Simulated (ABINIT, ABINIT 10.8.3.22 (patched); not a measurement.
# Excitons of CsBr (Fm-3m): kernels and approximations

Aim: the absorption spectrum of CsBr (Fm-3m) with electron-hole interaction, and what each part of the kernel does.

Calculated with ABINIT 10.8.3.22 (patched build); LDA and many-body steps on it, plane waves.

**1. The structure**

The structure is cubic, space group Fm-3m (No. 225). The conventional cell has a = 7.322 Å, b = 7.322 Å, c = 7.322 Å, α = 90.00°, β = 90.00°, γ = 90.00°. Nearest to Cs lie 6 Br at 3.66 Å. Br has 6 Cs at 3.66 Å nearest. Farther neighbours and most contacts between anions are not listed.

The cell and positions are those that the Materials Project relaxed with its own functionals (PBE, PBE+U or r2SCAN), kept fixed. This is not the form that CsBr usually takes at ambient conditions. Spin-orbit coupling is left out unless a step names it.

**2. Empty states on the mesh, 2×2×2 mesh, 60 bands**

This step: ABINIT 10.8.3.22 (patched build); DFT, LDA, plane waves, norm-conserving pseudopotentials.

The sums over transitions need many empty states on a uniform mesh; this step solves for them.

File run.abi:

```
acell 3*1.0 Angstrom
rprim 
  -0.000000000000 3.661035059300 3.661035059300
  3.661035059300 -0.000000000000 3.661035059300
  3.661035059300 3.661035059300 -0.000000000000
ntypat 2
znucl 55 35
natom 2
typat 1 2
xred 
  0.000000000000 0.000000000000 0.000000000000
  0.500000000000 0.500000000000 0.500000000000
pp_dirpath "pseudos"
pseudos "Cs.upf, Br.upf"
ecut 18
ngkpt 2 2 2
nshiftk 1
shiftk 0 0 0
kptopt 1
chksymbreak 0
iscf -2
irdden 1
istwfk *1
nband 60
nbdbuf 4
tolwfr 1e-09
nstep 60
prtvol 0
indata_prefix "in"
outdata_prefix "out"
tmpdata_prefix "tmp"
```

Started as:

```console
$ abinit run.abi > log
```

Numbers of over 12 decimals in the logs are rounded to 6 here.

The program printed:

```text
.Version 10.8.3.22 of ABINIT. v10.8.2 released Aug 2026.

 Symmetries : space group Fm -3 m (#225); Bravais cF (face-center cubic)
[... echo of the input left out ...]
== DATASET  1 ==================================================================
-   mpi_nproc: 1, omp_nthreads: -1 (-1 if OMP is not activated)

--- !DatasetInfo
iteration_state: {dtset: 1, }
dimensions: {natom: 2, nkpt: 3, mband: 60, nsppol: 1, nspinor: 1, nspden: 1, mpw: 2450, }
cutoff_energies: {ecut:  18.0, pawecutdg:  -1.0, }
[...]
0.87581    0.87581    0.87581    1.04435    1.04435    1.04435    1.05801    1.05801
   1.05801    1.08383    1.08383    1.08383    1.09055    1.13151    1.13151    1.13151
   1.14143    1.14143    1.14154    1.14724
 prteigrs : prtvol=0 or 1, do not print more k-points.

== END DATASET(S) ==============================================================
================================================================================

 -outvars: echo values of variables after computation  --------
            nband          60
             nkpt           3
          spgroup         225
 [... the other variables as echoed above ...]

 Calculation completed.
```

Elapsed: 14 s, on 1 MPI rank of Arm Neoverse V2, shared host; peak memory 0.06 GiB.

Numbers from this step:

```
gap                                                           : 3.939 eV
k of the valence top                                          : 0, 0, 0
k of the conduction bottom                                    : 0, 0, 0
least direct gap                                              : 3.939 eV
k points computed                                             : 3
lowest point of the top converged band, above the valence top : 31.25 eV
```

On this mesh the gap is 3.939 eV.

The density comes from a self-consistent run that is not shown.

**3. Screening, 2×2×2 mesh, 56 bands, screening to 98 eV**

The RPA dielectric matrix is built and inverted for each q.

This step: RPA screening on LDA, plane waves, norm-conserving pseudopotentials.

run.abi: that of step 2 with these lines changed.

```diff
@@ -20,10 +20,11 @@
 chksymbreak 0
-iscf -2
-irdden 1
 istwfk *1
-nband 60
-nbdbuf 4
-tolwfr 1e-09
-nstep 60
-prtvol 0
+occopt 1
+irdwfk 1
+optdriver 3
+nband 56
+ecuteps 3.6
+inclvkb 2
+awtr 1
+symchi 1
 indata_prefix "in"
```

Started as:

```console
$ abinit run.abi > log
```

The program printed:

```text
.Version 10.8.3.22 of ABINIT. v10.8.2 released Aug 2026.

 Symmetries : space group Fm -3 m (#225); Bravais cF (face-center cubic)
[... echo of the input left out ...]
== DATASET  1 ==================================================================
-   mpi_nproc: 1, omp_nthreads: -1 (-1 if OMP is not activated)

--- !DatasetInfo
iteration_state: {dtset: 1, }
dimensions: {natom: 2, nkpt: 3, mband: 56, nsppol: 1, nspinor: 1, nspden: 1, mpw: 2450, }
cutoff_energies: {ecut:  18.0, pawecutdg:  -1.0, }
[...]
--------------------------------------------------------------------------------
[... chi0 elements left out ...]
 For q-point:  0.000010 0.000020 0.000030
  dielectric constant =   2.6921
  dielectric constant without local fields =   3.2247

  Average fulfillment of the sum rule on Im[epsilon] for q-point    1 :     66.49  [%]
[... wings left out ...]
  q-point number  2        q = ( 0.500000, 0.000000, 0.000000) [r.l.u.]
--------------------------------------------------------------------------------
[... chi0 elements left out ...]
  Average fulfillment of the sum rule on Im[epsilon] for q-point    2 :     79.45  [%]

 [... 1 further q-points ...]
```

Elapsed: 4.1 s, on 1 MPI rank; peak memory 0.12 GiB.

This step gave:

| Property | Result |
| --- | --- |
| ε∞ with local fields, on this mesh, along the program's q direction | 2.692 |
| the same without local fields | 3.225 |
| plasma frequency | 14.99 eV |
| plane waves in the screening matrix | 181 |

Local fields lower ε∞ by 17 %. On a Γ-centred mesh this coarse the value itself is usually too large, while a short band sum pulls it down.

**4. Self-energy, 2×2×2 mesh, 56 bands, screening to 98 eV**

The self-energy is evaluated for the states that the input lists, and the levels follow from it, in one-shot runs by the linearised quasiparticle equation.

This step: G0W0 on LDA, plane waves, norm-conserving pseudopotentials.

run.abi: that of step 3 with these lines changed.

```diff
@@ -23,8 +23,15 @@
 irdwfk 1
-optdriver 3
+optdriver 4
 nband 56
+gwcalctyp 0
+ecutsigx 18
+symsigma 1
+nkptgw 1
+kptgw 
+  0.0000000000 0.0000000000 0.0000000000
+bdgw 
+  6 12
 ecuteps 3.6
-inclvkb 2
-awtr 1
-symchi 1
+irdscr 1
+ppmodel 1
 indata_prefix "in"
```

Started as:

```console
$ abinit run.abi > log
```

The program printed:

```text
.Version 10.8.3.22 of ABINIT. v10.8.2 released Aug 2026.

 Symmetries : space group Fm -3 m (#225); Bravais cF (face-center cubic)
[... echo of the input left out ...]
== DATASET  1 ==================================================================
-   mpi_nproc: 1, omp_nthreads: -1 (-1 if OMP is not activated)

--- !DatasetInfo
iteration_state: {dtset: 1, }
dimensions: {natom: 2, nkpt: 3, mband: 56, nsppol: 1, nspinor: 1, nspden: 1, mpw: 2450, }
cutoff_energies: {ecut:  18.0, pawecutdg:  -1.0, }
[...]
10   5.813  -7.333  -2.997  -2.559   0.857  -0.167  -5.811   1.522   7.336
       11   5.813  -7.333  -2.997  -2.559   0.857  -0.167  -5.811   1.522   7.336
       12   5.813  -7.333  -2.997  -2.559   0.857  -0.167  -5.811   1.522   7.336

== END DATASET(S) ==============================================================
================================================================================

 -outvars: echo values of variables after computation  --------
           etotal      0.0000000000E+00
            nband          56
             nkpt           3
          spgroup         225
 [... the other variables as echoed above ...]

 Calculation completed.
```

Elapsed: 3.6 s, on 1 MPI rank; peak memory 0.13 GiB.

This step gave:

```
G0W0 gap on the points computed              : 6.133 eV
starting gap on the mesh                     : 3.939 eV
k of the valence top                         : 0, 0, 0
k of the conduction bottom                   : 0, 0, 0
least direct G0W0 gap on the computed points : 6.133 eV
```

The gap on the mesh goes from 3.94 eV to 6.13 eV, a correction of +2.19 eV.

The gap opens by 2.194 eV; the next steps shift the empty bands rigidly by 2.194 eV.

**5. Excitons**

Light makes an electron and a hole together. The Bethe-Salpeter equation adds their screened attraction and their exchange, in a window of bands around the gap.

This step: Bethe-Salpeter equation on LDA with a scissors shift, plane waves, norm-conserving pseudopotentials.

run.abi: that of step 4 with these lines changed.

```diff
@@ -23,15 +23,17 @@
 irdwfk 1
-optdriver 4
-nband 56
-gwcalctyp 0
-ecutsigx 18
-symsigma 1
-nkptgw 1
-kptgw 
-  0.0000000000 0.0000000000 0.0000000000
-bdgw 
-  6 12
+optdriver 99
+bs_calctype 1
+mbpt_sciss 2.194 eV
+bs_loband 6
+nband 14
+bs_exchange_term 1
+bs_coulomb_term 11
+bs_coupling 0
+bs_algorithm 1
+bs_freq_mesh 0 12 0.1 eV
+zcut 0.15 eV
 ecuteps 3.6
+ecutwfn 12
+inclvkb 2
 irdscr 1
-ppmodel 1
 indata_prefix "in"
```

Started as:

```console
$ abinit run.abi > log
```

The program printed:

```text
.Version 10.8.3.22 of ABINIT. v10.8.2 released Aug 2026.

 Symmetries : space group Fm -3 m (#225); Bravais cF (face-center cubic)
[... echo of the input left out ...]
== DATASET  1 ==================================================================
-   mpi_nproc: 1, omp_nthreads: -1 (-1 if OMP is not activated)

--- !DatasetInfo
iteration_state: {dtset: 1, }
dimensions: {natom: 2, nkpt: 3, mband: 14, nsppol: 1, nspinor: 1, nspden: 1, mpw: 1363, }
cutoff_energies: {ecut:  12.0, pawecutdg:  -1.0, }
electrons: {nelect:   1.60000000E+01, charge:   0.00000000E+00, occopt:   1.00000000E+00, tsmear:   1.00000000E-02, }

 Exciton: Calculation of dielectric properties by solving the Bethe-Salpeter equation
 in frequency domain and reciprocal space on a transitions basis set.
 Based on a program developed by L. Reining, V. Olevano, F. Sottile,
 S. Albrecht, and G. Onida. Incorporated in ABINIT by M. Giantomassi.

.Using double precision arithmetic ; gwpc =  8

[... cell and pseudopotentials left out ...]
--------------------------------------------------------------------------------

 ==== K-mesh for the wavefunctions ====
 Number of points in the irreducible wedge :     3
[... list of points left out ...]
 Together with 48 symmetry operations and time-reversal symmetry
 yields     8 points in the full Brillouin Zone.

 ==== Q-mesh for the screening function ====
 Number of points in the irreducible wedge :     3
[... list of points left out ...]
 Together with 48 symmetry operations and time-reversal symmetry
 yields     8 points in the full Brillouin Zone.

 vcoul_init : cutoff-mode = AUXILIARY_FUNCTION
 q-points for optical limit:   1
     1)      0.000010    0.000020    0.000030
 setmesh: FFT mesh size selected  =    24x   24x   24
          total number of points  =        13824

 ==== Fundamental parameters for the solution of the Bethe-Salpeter equation: ====
 Algorithm: Direct diagonalization.
 Dimension of the v, W matrices,  npweps  = 181
 Cutoff for the wavefunctions,    npwwfn  = 1363
 Number of k-points in the IBZ,   nkibz   = 3
 Highest empty band included,     nband   = 14
 === Spin UP ===
 Number of resonant transitions          144
 Lowest occupied state                   6
 Highest occupied state                  8
 Lowest unoccupied state                 9
 Highest unoccupied state                14
 Minimum frequency [eV]           Emin    =   0.00
 Maximum frequency [eV]           Emax    =  12.00
 Frequency step [eV]              dE      =   0.10
 Lorentzian broadening [eV]       eta     =   0.15
 RPA L0 with KS energies and KS wavefunctions
 Scissors operator energy [eV] =          2.19
 Local fields effects (v term) included
 Excitonic effects (W term) included
 Full W_GG' included
 W is read from an external SCR file
 Resonant-only calculation (Hermitian case)

 Calculating epsilon_Macro(q-->0,w), along the following directions:
 q = (  1.271429  0.000000  0.000000) [r.l.u.]
 q = (  0.000000  1.271429  0.000000) [r.l.u.]
 q = (  0.000000  0.000000  1.271429) [r.l.u.]
 q = (  0.000000  1.101090  1.101090) [r.l.u.]
 q = (  1.101090  0.000000  1.101090) [r.l.u.]
 q = (  1.101090  1.101090  0.000000) [r.l.u.]
 Number of electrons calculated from density =   15.9982; Expected =   16.0000
 average of density, n =  0.024156
 r_s =    2.1460
 omega_plasma =   14.9924 [eV]

. Writing resonant excitonic Hamiltonian on file out_BSR; file size=   0.00 [Gb].
 Direct diagonalization of the resonant excitonic Hamiltonian, Matrix size= 144
. Using LAPACK sequential version.
 Excitonic eigenvalues in eV up to n=   32
   4.71821   4.72197   4.72199   5.63164   5.64459   5.64472   5.69834   5.74098
   5.74104   5.75160   5.76175   5.81558   7.07330   7.07381   7.07540   7.09956
   7.10199   7.11057   7.12023   7.12074   7.12302   7.16267   7.16313   7.16903
   7.21539   7.21570   7.25381   7.37579   7.38051   7.38117   7.50463   7.53187

 First excitonic eigenvalue=    4.72 [eV]
 Last  excitonic eigenvalue=   11.20 [eV]

 GW  direct gap       6.13  0.00 [eV]
 EXC direct gap       4.72  0.00 [eV]
 EXC binding energy   1.42  0.00 [eV]

 Excitonic eigenvalues up to the GW energy gap [eV]
  1 (  4.72  0.00)
  2 (  4.72  0.00)
  3 (  4.72  0.00)
  4 (  5.63  0.00)
  5 (  5.64  0.00)
  6 (  5.64  0.00)
[...]
10 (  5.75  0.00)
 11 (  5.76  0.00)
 12 (  5.82  0.00)

 Macroscopic dielectric function:
 omega [eV] <KS_RPA_nlf>  <GW_RPA_nlf>  <BSE>
   0.0000   2.4836   0.0000   2.0933   0.0000   2.3504   0.0000
   0.1000   2.4840   0.0014   2.0935   0.0005   2.3507   0.0010
   0.2000   2.4854   0.0027   2.0939   0.0010   2.3517   0.0020
   0.3000   2.4877   0.0041   2.0947   0.0014   2.3534   0.0030
   0.4000   2.4909   0.0055   2.0959   0.0019   2.3557   0.0040
   0.5000   2.4950   0.0070   2.0973   0.0024   2.3588   0.0051
   0.6000   2.5001   0.0084   2.0991   0.0029   2.3625   0.0061
   0.7000   2.5062   0.0099   2.1012   0.0034   2.3669   0.0072
   0.8000   2.5133   0.0115   2.1036   0.0039   2.3721   0.0083
   0.9000   2.5215   0.0132   2.1064   0.0044   2.3780   0.0095

 Writing KS-RPA macroscopic dielectric function without local fields to file: out_RPA_NLF_MDF
 Writing GW-RPA macroscopic dielectric function without local fields to file: out_GW_NLF_MDF
 Writing EXC Macroscopic dielectric function to file: out_EXC_MDF

== END DATASET(S) ==============================================================
================================================================================

 -outvars: echo values of variables after computation  --------
           etotal      0.0000000000E+00
            nband          14
             nkpt           3
          spgroup         225
 [... the other variables as echoed above ...]

 Calculation completed.
```

Wall time 3.9 s (1 MPI rank); peak memory 0.07 GiB.

Numbers from this step:

| Property | Result |
| --- | --- |
| direct gap of the transition levels | 6.133 eV |
| transitions in the window | 144 |
| first strong exciton (over a fiftieth of the strongest listed) | 4.718 eV |
| lowest state | 4.718 eV |
| binding of the lowest state below the direct gap | 1.415 eV |
| Coulomb term of one mesh cell | 1.647 eV |

The binding is 0.86 times the screened Coulomb term of one mesh cell (1.65 eV), so it is not shown settled.

The lowest state lies at 4.718 eV, 1.415 eV under the direct gap.

Lines within 3 meV are set at the lowest of them, and the highest group, which the list may cut short, is left out. Exciton lines, with heights relative to the strongest:

```
position (eV)  lines merged  oscillator strength, relative
        4.718             1                             53
        4.722             2                            100
        5.632             1                            0.0
        5.645             2                            5.0
        5.698             1                             23
        5.741             2                             36
        5.752             1                            0.0
        5.762             1                            0.0
        5.816             1                            0.0
        7.073             3                            0.0
```

The ε₂ has structure finer than the step of the table below, so its rows give means over 0.5 eV, whole bins alone (the curve runs from 0 to 11.9 eV). Peaks (eV: height): BSE 4.70: 5.92, 5.70: 2.59, 7.10: 6.28, 8.00: 3.65, 9.00: 3.17, 9.50: 3.41, 10.90: 5.12; no electron-hole interaction 6.10: 3.99, 7.10: 2.46, 8.60: 6.58, 9.10: 4.93, 10.30: 4.18, 10.80: 4.28; Kohn-Sham, no shift 3.90: 3.92, 4.90: 2.50, 6.40: 6.56, 6.90: 4.91, 8.10: 4.23, 8.60: 4.29, 9.90: 4.24.

Mean over the three Cartesian directions of q; broadening 0.15 eV; transition window only. Limits: finite bands, cutoff and mesh; no spin-orbit coupling; coarse k mesh; exciton not shown settled in the k mesh. Table of ε₂ by photon energy; means over each step:

```
photon energy (eV)      BSE  no electron-hole interaction  Kohn-Sham, no shift
               0.5  0.00512                       0.00241              0.00699
               1.0   0.0108                       0.00496               0.0150
               1.5   0.0176                       0.00780               0.0254
               2.0   0.0269                        0.0111               0.0413
               2.5   0.0410                        0.0152               0.0709
               3.0   0.0660                        0.0207                0.150
               3.5    0.122                        0.0284                0.663
               4.0    0.329                        0.0405                 2.54
               4.5     2.61                        0.0621                0.970
               5.0     2.17                         0.112                 1.53
               5.5     1.39                         0.316                0.494
               6.0     1.08                          2.30                 1.67
               6.5    0.651                          1.16                 4.60
               7.0     3.80                          1.70                 4.18
               7.5     2.70                         0.612                 1.45
               8.0     2.95                         0.794                 2.76
               8.5     1.35                          4.33                 3.00
               9.0     2.43                          4.05                 1.10
               9.5     2.36                          2.51                 1.48
              10.0    0.781                          1.87                 2.49
              10.5     1.21                          3.00                0.350
              11.0     3.02                          2.11                0.127
              11.5    0.463                         0.951               0.0719
```

(Continued in part 2 of 4.)

[Paths, hosts, dates, memory and timing lines, banners, echoed tables and standing remarks are left out of the program output.]

[Logs are printed without paths, hosts, clocks, repeated set-up lines and the standing remarks that a program may print on its own settings, such as how far it seeks lower states.]

[Runs of the session that timed out or met a known fault of the program may be left out.]

[Hosts, paths, dates, database ids (printed as entryN), source tags and the programs' standing remarks are cut or masked in the printed files.]

[G0W0 gaps are taken among the corrected bands and points alone; a level outside them can change the order at an edge.]

[Where the unnamed code stands beside ABINIT at settings called matched, ABINIT's density can come from a denser mesh and the files from another edition; pairs whose starting gaps differed by over 0.03 eV were left out, so agreement reads better than it is.]
